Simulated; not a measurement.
# Band extrema and thermoelectric coefficients of SnO2

Aim: where do the bands of SnO2 have their extrema, how heavy are electrons and holes, and what Seebeck coefficient follows?

Main program and level: unnamed code; DFT PBEsol, scalar-relativistic, plane waves, PAW; PAW set soft_1.

## (1) Starting point

Symmetry: Imma, No. 74, orthorhombic system. The conventional cell has a = 6.498 Å, b = 6.829 Å, c = 6.828 Å, α = 90.00°, β = 90.00°, γ = 90.00°. Nearest to Sn lie 6 O at 2.09 to 2.10 Å. Nearest to Sn lie 6 O at 2.09 Å. O has 3 Sn at 2.09 to 2.10 Å nearest. Nearest to O lie 3 Sn at 2.09 Å. Farther neighbours and most contacts between anions are not listed.

## (2) A first look on a coarse mesh

A coarse mesh with broad smearing shows cheaply whether there is a gap and how far the cell is from rest. The later settings follow from it.

The input, input.yaml:

```yaml
crystal:
  lattice:
    - [-3.248897, 3.41447, 3.414021]
    - [3.248897, -3.41447, 3.414021]
    - [3.248897, 3.41447, -3.414021]
  atoms:
    - { symbol: Sn, position: [0.996401, 0.246401, 0.75] }
    - { symbol: Sn, position: [0.003599, 0.753599, 0.25] }
    - { symbol: Sn, position: [0.5, 0.5, 0.5] }
    - { symbol: Sn, position: [0.5, 0.0, 0.0] }
    - { symbol: O, position: [0.193504, 0.196226, 0.502722] }
    - { symbol: O, position: [0.697565, 0.75406, 0.943505] }
    - { symbol: O, position: [0.193504, 0.690782, 0.997278] }
    - { symbol: O, position: [0.310555, 0.75406, 0.556495] }
    - { symbol: O, position: [0.689445, 0.24594, 0.443505] }
    - { symbol: O, position: [0.302435, 0.24594, 0.056495] }
    - { symbol: O, position: [0.806496, 0.309218, 0.002722] }
    - { symbol: O, position: [0.806496, 0.803774, 0.497278] }
kpoints:
  mp_grid: { grid: [4, 4, 4] }
hamiltonian:
  xc: pbesol
  pseudopotentials: { kind: paw, paw: { folder: soft_1 }, xc_functional: pbe }
scf:
  occupations: { method: gaussian, width: 0.1 }
output:
  forces: true
  stress: true
  eigenvalues: true
basis:
  ecutwfc: 600.0
```

Command:

```
dft run input.yaml --threads 4 --pin off --max-ram 16384MiB --backend cpu --events-out ev --progress --plain --runs-dir out
```

Numbers of over 12 decimals in the logs are rounded to 6 here.

The log of the run:

```text
Engine: dft, aarch64-unknown-linux-gnu
Pseudopotentials: kind: paw
Pseudopotential: Sn, paw, valence charge 14, recommended cutoff 420 eV (normal), soft_1/Sn.paw
Pseudopotential: O, paw, valence charge 6, recommended cutoff 420 eV (normal), soft_1/O.paw
Functional definition: PBEsol
  exchange = pbesol_x
  correlation = pbesol_c
Crystal: 12 atoms, lattice volume = 151.491 Å³
Basis set: ecut = 600 eV, 5057 PW (Γ), exchange–correlation on 96×96×96 points (8 copies of the dense FFT grid, shifted against one another)
Bands: 64, of which v1, the nominal top of the filled ones, is band 52 counted from 1 (51 counted from 0)
Symmetry: 8 space group operations
Space group: Imma (ITA 74), of the structure as read, at distance tolerance 5.3e-5 Å
k-points: 18 of 64
Non-local potential: Sn, projectors of the file, l = 0: 2, l = 1: 2, l = 2: 2, l = 3: 1
Non-local potential: O, projectors of the file, l = 0: 2, l = 1: 2, l = 2: 1
PAW form: soft (Blöchl's): semilocal exchange-correlation on the pseudo side does not see the compensation charge
PAW frozen core: Sn, regenerated for the run's functional, and the local potential with it (the file was generated under x = pbe(κ = 0.804, μ = 0.219515), c = pbe(β = 0.066725))
PAW frozen core: O, regenerated for the run's functional, and the local potential with it (the file was generated under x = pbe(κ = 0.804, μ = 0.219515), c = pbe(β = 0.066725))
PAW one-centre angular grid: Sn, 590 points (default); XC on 64 Gauss nodes
PAW one-centre angular grid: O, 110 points (default); XC on 64 Gauss nodes
Initial density: superposition of atomic densities (chi_scale 0.1, normalization cell, long waves kept (reshape's long-wave potential 0.00 eV rms))
Initial wavefunctions: pseudopotential atomic-orbital guess
Functional: x = pbesol(κ = 0.804, μ = 0.123457), c = pbesol(β = 0.046)
SCF iter   1: F=—  HF=-28287.368436 eV  |F-HF|=—  |Δ(HF+E_count)|=         —  Δρ=6.55e-2  dr2=4.58e0  ethr=3.10e-3  ⟨swp⟩=5.9  Hψ=4908  notcnv=0  defer=18
preconditioner: auto → Resta (q_TF=auto, 2.563 Å⁻¹)  ε∞=3.5  [insulator: Δε(μ)=0.884 eV  Ē_g=19.474 eV  σ=0.100 eV  W_gap=1.00  n_scr=42 (ndim 8)  ℏωp=30.8 eV  f_vac=0.000  D(μ)=0.00/eV (n_scr^D=0)  ε∞_Penn≈3.5]
SCF iter   2: F=—  HF=-28286.596387 eV  |F-HF|=—  |Δ(HF+E_count)|=   7.72e-1  Δρ=3.42e-2  dr2=1.27e0  ethr=3.10e-3  ⟨swp⟩=3.0  Hψ=2366  notcnv=0  defer=118
SCF iter   3: F=—  HF=-28286.374605 eV  |F-HF|=—  |Δ(HF+E_count)|=   2.22e-1  Δρ=4.49e-3  dr2=2.57e-2  ethr=1.22e-3  ⟨swp⟩=2.6  Hψ=1829  notcnv=0  defer=118
SCF iter   4: F=—  HF=-28286.381085 eV  |F-HF|=—  |Δ(HF+E_count)|=   6.48e-3  Δρ=9.60e-4  dr2=9.25e-4  ethr=2.47e-5  ⟨swp⟩=2.7  Hψ=2082  notcnv=0  defer=46
automatic band count: iteration 4 solves 60 bands in place of 64: the levels show a gap, and the empty bands left out lie too high to hold charge; the band table lists the bands solved (type scf.n_extra_bands for more)
SCF iter   5: F=—  HF=-28286.382209 eV  |F-HF|=—  |Δ(HF+E_count)|=   1.12e-3  Δρ=1.41e-4  dr2=4.57e-5  ethr=8.90e-7  ⟨swp⟩=2.0  Hψ=1517  notcnv=0  defer=46
SCF iter   6: F=—  HF=-28286.382140 eV  |F-HF|=—  |Δ(HF+E_count)|=   6.94e-5  Δρ=2.85e-5  dr2=1.48e-6  ethr=4.39e-8  ⟨swp⟩=2.1  Hψ=1724  notcnv=0  defer=46
SCF iter   7: F=—  HF=-28286.382140 eV  |F-HF|=—  |Δ(HF+E_count)|=   5.31e-7  Δρ=9.27e-6  dr2=1.19e-7  ethr=9.62e-11  ⟨swp⟩=12.8  Hψ=5499  notcnv=0
SCF iter   8: F=-28286.382140 eV  HF=-28286.382140 eV  |F-HF|=2.10e-9  |Δ(HF+E_count)|=   2.77e-8  Δρ=2.52e-6  dr2=8.74e-9  ethr=9.62e-11  ⟨swp⟩=5.0  Hψ=3912  notcnv=0
SCF 1 converged in 8 iterations: F = -28286.382140 eV  dr2 = 8.74e-9
  greatest PAW one-centre occupation: 0.996 electrons in one spin orbital (limit 2), on the Sn atom at site 3 (counted from 0), in its partial waves of l = 2
SCF converged after 8 iterations
Free energy (F): -28286.382140 eV
Harris-Foulkes:  -28286.382140 eV  (|F-HF|=2.10e-9)
Internal energy: -28286.382139 eV  (E = F + TS)
E sigma→0 (E₀):  -28286.382140 eV
Entropy (-TS):   -0.000001 eV (-0.000 meV/atom)
Fermi energy:    8.859706 eV
--- Per-component energies (eV) ---
  E_band       = -322.173559
  E_kinetic    = 2019.904403
  E_local      = -6539.251601  (includes V_loc(G=0)·N_el)
  E_nonlocal   = 1010.627859
  E_hartree    = 2945.024049
  E_xc         = -1057.466517
  E_vxc        = -1040.009149  (∫ρ·V_xc dr)
  E_paw        = -18456.530434  (= ΣΔE_a)
  E_vpaw       = -1663.492230  (= ΣTr[D̂ρ^β])
  E_aug_tail   = 0.001689  (compensation charges beyond the density's cutoff)
  E_ewald      = -8210.113249
  E_core_change = 1.421661  (= ΣΔE_core)
  E_smearing   = -0.000001  (= −TS)
  E_closure    = 0.000000  (closes the sum)
  Σ components = -28286.382140   (vs F -28286.382140, Δ=0.00e0)
--- Forces (eV/Å), atoms counted from 1 ---
  atom   1  Sn     0.00000000     0.00000000     0.05899669
  atom   2  Sn     0.00000000     0.00000000    -0.05899669
  atom   3  Sn    -0.00000000    -0.00000000     0.00000000
  atom   4  Sn    -0.00000000     0.00000000     0.00000000
  atom   5  O     -0.03928036     0.00000000    -0.09524231
  atom   6  O      0.00000000    -0.09599330    -0.03346499
  atom   7  O      0.03928036     0.00000000    -0.09524231
  atom   8  O      0.00000000     0.09599330    -0.03346499
  atom   9  O      0.00000000    -0.09599330     0.03346499
  atom  10  O      0.00000000     0.09599330     0.03346499
  atom  11  O     -0.03928036    -0.00000000     0.09524231
  atom  12  O      0.03928036    -0.00000000     0.09524231
  max |Σ_I F_I| component: 4.16e-17 eV/Å
--- Stress (GPa, compression-positive) ---
       -7.871538       0.000000       0.000000
        0.000000      -6.065759       0.000000
        0.000000       0.000000      -6.040543
  P = ⅓ Tr σ = -6.6593 GPa (-66.593 kbar)
--- Band table (eV; the first three rows and the last of 18) ---
  k-point 0: bands = [... 48 lower, 7.8192, 7.8545, 7.8639, 8.5937, 9.1257, 12.8088, 12.8115, 14.1261, ... 4 higher]
  k-point 1: bands = [... 48 lower, 7.7674, 7.8617, 7.8664, 8.3930, 10.6407, 13.0469, 13.2768, 14.1831, ... 4 higher]
  k-point 2: bands = [... 48 lower, 7.7862, 7.7862, 8.1052, 8.1052, 12.4817, 12.4817, 14.0727, 14.0727, ... 4 higher]
  k-point 17: bands = [... 48 lower, 7.4052, 7.4066, 7.7420, 7.7436, 12.7456, 12.7465, 14.0532, 14.0603, ... 4 higher]
```

Elapsed: 3.5 s, on 4 threads of Arm Neoverse V2, shared host; peak memory 0.76 GiB; 13 s of CPU time.

The column dr2 measures how far the density is from self-consistency, as an energy; F and HF (Harris–Foulkes) agree once it is small.

Numbers from this step:

- free energy: -28286.3821 eV
- pressure: -6.659 GPa
- energy per atom: -2357.1985 eV
- volume per atom: 12.62 Å³/atom
- VBM k: 0, 0, 0
- CBM k: 0, 0, 0
- gap on the ground-state mesh: 0.5320 eV
- direct gap on the ground-state mesh: 0.5320 eV

Force by atom:

```csv
atom,x (eV/Å),y (eV/Å),z (eV/Å),size
Sn1,0.000,0.000,0.059,0.059
Sn2,0.000,0.000,-0.059,0.059
Sn3,0.000,0.000,0.000,0.000
Sn4,0.000,0.000,0.000,0.000
O5,-0.039,0.000,-0.095,0.103
O6,0.000,-0.096,-0.033,0.102
O7,0.039,0.000,-0.095,0.103
O8,0.000,0.096,-0.033,0.102
O9,0.000,-0.096,0.033,0.102
O10,0.000,0.096,0.033,0.102
O11,-0.039,0.000,0.095,0.103
O12,0.039,0.000,0.095,0.103
```

The cell starts stretched (-6.7 GPa), and the mesh shows a gap of 0.53 eV.

## (3) Relaxing the structure

Band edges move by tens of meV for each per cent of volume, so cell and ions are relaxed before anything is read from the bands.

input.yaml: that of step 2 with these lines changed.

```diff
@@ -19,3 +19,3 @@
 kpoints:
-  mp_grid: { grid: [4, 4, 4] }
+  mp_grid: { grid: [6, 6, 6] }
 hamiltonian:
@@ -24,3 +24,3 @@
 scf:
-  occupations: { method: gaussian, width: 0.1 }
+  occupations: { method: gaussian, width: 0.02 }
 output:
@@ -31 +31,6 @@
   ecutwfc: 600.0
+relax:
+  adjacent_minimum: "off"
+  f_tol: 0.005
+  max_steps: 80
+  cell: { stress_tol: 0.05 }
```

The log of the run:

```text
[...]
Crystal: 12 atoms, lattice volume = 151.491 Å³
Basis set: ecut = 600 eV, 5057 PW (Γ), exchange–correlation on 96×96×96 points (8 copies of the dense FFT grid, shifted against one another)
Bands: 64, of which v1, the nominal top of the filled ones, is band 52 counted from 1 (51 counted from 0)
Symmetry: 8 space group operations
[...]
k-points: 46 of 216
[...]
SCF iter   1: F=—  HF=-28287.368636 eV  |F-HF|=—  |Δ(HF+E_count)|=         —  Δρ=6.56e-2  dr2=4.60e0  ethr=3.10e-3  ⟨swp⟩=6.0  Hψ=11958  notcnv=0  defer=12
[...]
SCF iter   8: F=-28286.384351 eV  HF=-28286.384351 eV  |F-HF|=6.33e-10  |Δ(HF+E_count)|=   3.10e-8  Δρ=2.32e-6  dr2=7.70e-9  ethr=9.62e-11  ⟨swp⟩=13.2  Hψ=14026  notcnv=0
SCF 1 converged in 8 iterations: F = -28286.384351 eV  dr2 = 7.70e-9
[...]
relax step   1: F+E_penalty+E_count = -28286.38435060 eV  Δ(F+E_penalty+E_count) = +0.000e0 eV  max|allowed force component| = 9.507e-2 eV/Å  Δτ_max = 0.0000 Å  P = -6.636 GPa  Ω = 151.491 Å³  (8 SCF iters, dr2 threshold 1.00e-7 eV, accepted)
Crystal: 12 atoms, lattice volume = 146.146 Å³
Basis set: ecut = 600 eV, 4889 PW (Γ), exchange–correlation on 96×96×96 points (8 copies of the dense FFT grid, shifted against one another)
[...]
iter 1 solved again at ethr=4.94e-5 eV; its pass at ethr=3.10e-3 eV (dr2=5.14e-2 eV) is discarded
[...]
SCF iter   6: F=-28286.503069 eV  HF=-28286.503069 eV  |F-HF|=4.95e-7  |Δ(HF+E_count)|=   3.31e-6  Δρ=2.56e-5  dr2=8.06e-7  ethr=1.15e-9  ⟨swp⟩=10.0  Hψ=13931  notcnv=0
SCF 2 converged in 6 iterations: F = -28286.503069 eV  dr2 = 8.06e-7
[...]
relax step   2: F+E_penalty+E_count = -28286.50306864 eV  Δ(F+E_penalty+E_count) = -1.187e-1 eV  max|allowed force component| = 4.401e-2 eV/Å  Δτ_max = 0.0096 Å  P = -0.069 GPa  Ω = 146.146 Å³  energy of the carried Pulay correction = +5.447e-4 eV  (6 SCF iters, dr2 threshold 1.20e-6 eV, accepted)
Crystal: 12 atoms, lattice volume = 146.051 Å³
[...]
SCF iter   6: F=-28286.504221 eV  HF=-28286.504221 eV  |F-HF|=6.63e-9  |Δ(HF+E_count)|=   3.06e-8  Δρ=6.50e-6  dr2=4.36e-8  ethr=1.16e-10  ⟨swp⟩=9.1  Hψ=13460  notcnv=0
SCF 3 converged in 6 iterations: F = -28286.504221 eV  dr2 = 4.36e-8
[...]
relax step   3: F+E_penalty+E_count = -28286.50422146 eV  Δ(F+E_penalty+E_count) = -1.153e-3 eV  max|allowed force component| = 3.187e-2 eV/Å  Δτ_max = 0.0077 Å  P = +0.034 GPa  Ω = 146.051 Å³  energy of the carried Pulay correction = +5.546e-4 eV  (6 SCF iters, dr2 threshold 1.21e-7 eV, accepted)
[...]
relax step   4: F+E_penalty+E_count = -28286.50488170 eV  Δ(F+E_penalty+E_count) = -6.602e-4 eV  max|allowed force component| = 9.724e-4 eV/Å  Δτ_max = 0.0100 Å  P = +0.002 GPa  Ω = 146.058 Å³  energy of the carried Pulay correction = +5.539e-4 eV  (6 SCF iters, dr2 threshold 6.35e-8 eV, accepted)
[...]
SCF iter   5: F=-28286.504350 eV  HF=-28286.504350 eV  |F-HF|=3.64e-11  |Δ(HF+E_count)|=  1.53e-10  Δρ=1.55e-7  dr2=3.56e-11  ethr=1.00e-12  ⟨swp⟩=6.4  Hψ=11171  notcnv=0
SCF 5 converged in 5 iterations: F = -28286.504350 eV  dr2 = 3.56e-11
relax step   5: F+E_penalty+E_count = -28286.50435040 eV  Δ(F+E_penalty+E_count) = +5.313e-4 eV  max|allowed force component| = 9.670e-4 eV/Å  Δτ_max = 0.0000 Å  P = +0.000 GPa  Ω = 146.058 Å³  stress off target by 2.71e-2 GPa  SCF on the basis re-selected at this cell (its energy is not comparable with the rows above)  (5 SCF iters)
basis re-selected at this cell: Δ(F+E_penalty+E_count) = +5.313e-4 eV, ΔP = -0.001 GPa vs the last step (what re-selecting the basis moved, of the pressure what is left beyond the Pulay correction that the steps carried, after the strain that the cell walked since its last selection, with what the two solves' SCF thresholds leave and, on support functions, any second-order correction that the steps lacked; it is no m [...]
SCF converged after 5 iterations
Free energy (F): -28286.504350 eV
[...]
Internal energy: -28286.504350 eV  (E = F + TS)
E sigma→0 (E₀):  -28286.504350 eV
Fermi energy:    9.589619 eV
[...]
--- Forces (eV/Å), atoms counted from 1 ---
  atom   1  Sn     0.00000000     0.00000000     0.00071258
  atom   2  Sn     0.00000000    -0.00000000    -0.00071258
  atom   3  Sn     0.00000000     0.00000000    -0.00000000
  atom   4  Sn     0.00000000     0.00000000     0.00000000
  atom   5  O     -0.00078484     0.00000000     0.00041060
  atom   6  O      0.00000000     0.00054898    -0.00096700
  atom   7  O      0.00078484     0.00000000     0.00041060
  atom   8  O      0.00000000    -0.00054898    -0.00096700
  atom   9  O      0.00000000     0.00054898     0.00096700
  atom  10  O      0.00000000    -0.00054898     0.00096700
  atom  11  O     -0.00078484    -0.00000000    -0.00041060
  atom  12  O      0.00078484    -0.00000000    -0.00041060
  max |Σ_I F_I| component: 1.04e-17 eV/Å
--- Stress (GPa, compression-positive) ---
        0.027102       0.000000       0.000000
        0.000000      -0.013596      -0.000000
        0.000000      -0.000000      -0.012425
  P = ⅓ Tr σ = 0.0004 GPa (0.004 kbar)
--- Band table (eV; the first three rows and the last of 46) ---
  k-point 0: bands = [... 48 lower, 8.3099, 8.3558, 8.3558, 9.1271, 10.0522, 13.6941, 13.6941, 14.9957, ... 8 higher]
  k-point 1: bands = [... 48 lower, 8.2762, 8.3099, 8.3779, 9.0163, 10.8616, 13.8464, 13.9211, 15.0190, ... 8 higher]
  k-point 2: bands = [... 48 lower, 8.2507, 8.3514, 8.4380, 8.8134, 12.2150, 13.9631, 14.4949, 15.1344, ... 8 higher]
  k-point 45: bands = [... 48 lower, 7.8848, 7.8848, 8.2375, 8.2375, 13.6709, 13.6709, 15.0094, 15.0095, ... 8 higher]
--- Relaxed structure (4 steps of the walk, 4 accepted, 1 SCFs on fresh bases) ---
  F+E_penalty+E_count = -28286.50435040 eV   max|allowed force component| = 9.670e-4 eV/Å   (the final SCF, on the basis selected at the relaxed cell)
  cell:  # Å, volume = 146.0584 Å³
    - [-3.210932, 3.372239, 3.372229]
    - [3.210932, -3.372239, 3.372229]
    - [3.210932, 3.372239, -3.372229]
  atoms:
    - { symbol: Sn, position: [0.999916, 0.249916, 0.750000] }
    - { symbol: Sn, position: [8.379797494439956e-5, 0.750084, 0.25] }
    - { symbol: Sn, position: [0.5, 0.5, 0.5] }
    - { symbol: Sn, position: [0.5, 0.0, -2.7755575615628914e-17] }
    - { symbol: O, position: [0.193702, 0.193771, 0.500069] }
    - { symbol: O, position: [0.693811, 0.750110, 0.943701] }
    - { symbol: O, position: [0.193702, 0.693633, 0.999931] }
    - { symbol: O, position: [0.306409, 0.750110, 0.556299] }
    - { symbol: O, position: [0.693591, 0.249890, 0.443701] }
    - { symbol: O, position: [0.306189, 0.249890, 0.056299] }
    - { symbol: O, position: [0.806298, 0.306367, 6.916121192485081e-5] }
    - { symbol: O, position: [0.806298, 0.806229, 0.499931] }
```

It took 44 s on 4 threads; peak memory 1 GiB; 2.9 min of CPU time.

Relaxation path:

```csv
step,energy less that of the first step (eV),largest force component (eV/Å),pressure (GPa),volume (Å³)
1,0.0000,0.0951,-6.64,151.49
2,-0.1187,0.0440,-0.07,146.15
3,-0.1199,0.0319,0.03,146.05
4,-0.1205,0.0010,0.00,146.06
5*,-0.1200,0.0010,0.00,146.06
```

Relaxation steps marked * repeat the geometry before them on a plane-wave basis chosen anew for their cell, so energy and pressure can jump there.

The run keeps the 8 symmetry operations that it works with, so distortions that break them were not tested.

```csv
cell as run,before,after,change
a (Å),5.820,5.749,-1.2 %
b (Å),5.820,5.749,-1.2 %
c (Å),5.820,5.749,-1.2 %
α (°),112.13,112.10,-0.0 %
β (°),108.15,108.17,+0.0 %
γ (°),108.16,108.17,+0.0 %
volume (Å³/atom),12.62,12.17,-3.6 %
```

The atoms that moved most (Å, as changes of fractional coordinates times the final cell):

```csv
atom,dx,dy,dz,length
O8,0.000,-0.001,-0.027,0.027
O9,0.000,0.001,0.027,0.027
O10,0.000,-0.001,0.027,0.027
O6,0.000,0.001,-0.027,0.027
Sn2,0.000,0.000,-0.024,0.024
Sn1,0.000,0.000,0.024,0.024
O12,0.017,0.000,-0.001,0.017
O11,-0.017,0.000,-0.001,0.017
```

Numbers from this step:

- free energy: -28286.5044 eV
- pressure: 3.60e-4 GPa
- energy per atom: -2357.2087 eV
- volume per atom: 12.17 Å³/atom
- gap on the ground-state mesh: 0.9251 eV
- direct gap on the ground-state mesh: 0.9251 eV

The relaxation ends with a largest force component of 9.7e-4 eV/Å and a pressure of 0.00 GPa.

## (4) Tight relaxation

The runs that follow take small differences, which need a base closer to rest than an ordinary relaxation gives.

The input, input.yaml:

```yaml
crystal:
  lattice:
    - [-3.2109321115, 3.3722387356, 3.3722292744]
    - [3.2109321115, -3.3722387356, 3.3722292744]
    - [3.2109321115, 3.3722387356, -3.3722292744]
  atoms:
    - { symbol: Sn, position: [0.999916202, 0.249916202, 0.75] }
    - { symbol: Sn, position: [8.3798e-05, 0.750083798, 0.25] }
    - { symbol: Sn, position: [0.5, 0.5, 0.5] }
    - { symbol: Sn, position: [0.5, 0.0, 0.0] }
    - { symbol: O, position: [0.1937017166, 0.1937708778, 0.5000691612] }
    - { symbol: O, position: [0.6938113607, 0.7501102252, 0.9437011355] }
    - { symbol: O, position: [0.1937017166, 0.6936325554, 0.9999308388] }
    - { symbol: O, position: [0.3064090896, 0.7501102252, 0.5562988645] }
    - { symbol: O, position: [0.6935909104, 0.2498897748, 0.4437011355] }
    - { symbol: O, position: [0.3061886393, 0.2498897748, 0.0562988645] }
    - { symbol: O, position: [0.8062982834, 0.3063674446, 6.91612e-05] }
    - { symbol: O, position: [0.8062982834, 0.8062291222, 0.4999308388] }
kpoints:
  mp_grid: { grid: [6, 6, 6] }
hamiltonian:
  xc: pbesol
  pseudopotentials: { kind: paw, paw: { folder: soft_1 }, xc_functional: pbe }
scf:
  occupations: { method: fixed }
output:
  forces: true
  stress: true
  eigenvalues: true
basis:
  ecutwfc: 600.0
relax:
  adjacent_minimum: "off"
  f_tol: 0.001
  max_steps: 60
  cell: { stress_tol: 0.01 }
```

The log of the run:

```text
[...]
Crystal: 12 atoms, lattice volume = 146.058 Å³
Basis set: ecut = 600 eV, 4889 PW (Γ), exchange–correlation on 96×96×96 points (8 copies of the dense FFT grid, shifted against one another)
Bands: 64, of which v1, the nominal top of the filled ones, is band 52 counted from 1 (51 counted from 0)
Symmetry: 8 space group operations
[...]
k-points: 46 of 216
[...]
- { symbol: O, position: [0.193699, 0.193731, 0.500032] }
    - { symbol: O, position: [0.693745, 0.750046, 0.943699] }
    - { symbol: O, position: [0.193699, 0.693667, 0.999968] }
    - { symbol: O, position: [0.306347, 0.750046, 0.556301] }
    - { symbol: O, position: [0.693653, 0.249954, 0.443699] }
    - { symbol: O, position: [0.306255, 0.249954, 0.056301] }
    - { symbol: O, position: [0.806301, 0.306333, 3.189290454780336e-5] }
    - { symbol: O, position: [0.806301, 0.806269, 0.499968] }
[key lines of the parts left out:]
SCF converged after 6 iterations
Free energy (F): -28286.504356 eV
Fermi energy:    9.127709 eV
P = ⅓ Tr σ = 0.0001 GPa (0.001 kbar)
```

The job ended after 35 s (4 threads; peak memory 0.99 GiB; 2.3 min of CPU time).

Little changed from the start: no atom moved by 0.005 Å and no cell edge by 0.1 %.

Numbers from this step:

* pressure: 8.27e-5 GPa
* gap on the ground-state mesh: 0.9248 eV
* direct gap on the ground-state mesh: 0.9248 eV

[end of part 1 of 2]

[Launcher and loader lines and one remark on files are left out of these logs.]

[Logs are printed without paths, hosts, clocks, repeated set-up lines and the standing remarks that a program may print on its own settings, such as how far it seeks lower states.]

[Hosts, paths, dates, database ids (printed as entryN), source tags and the programs' standing remarks are cut or masked in the printed files.]
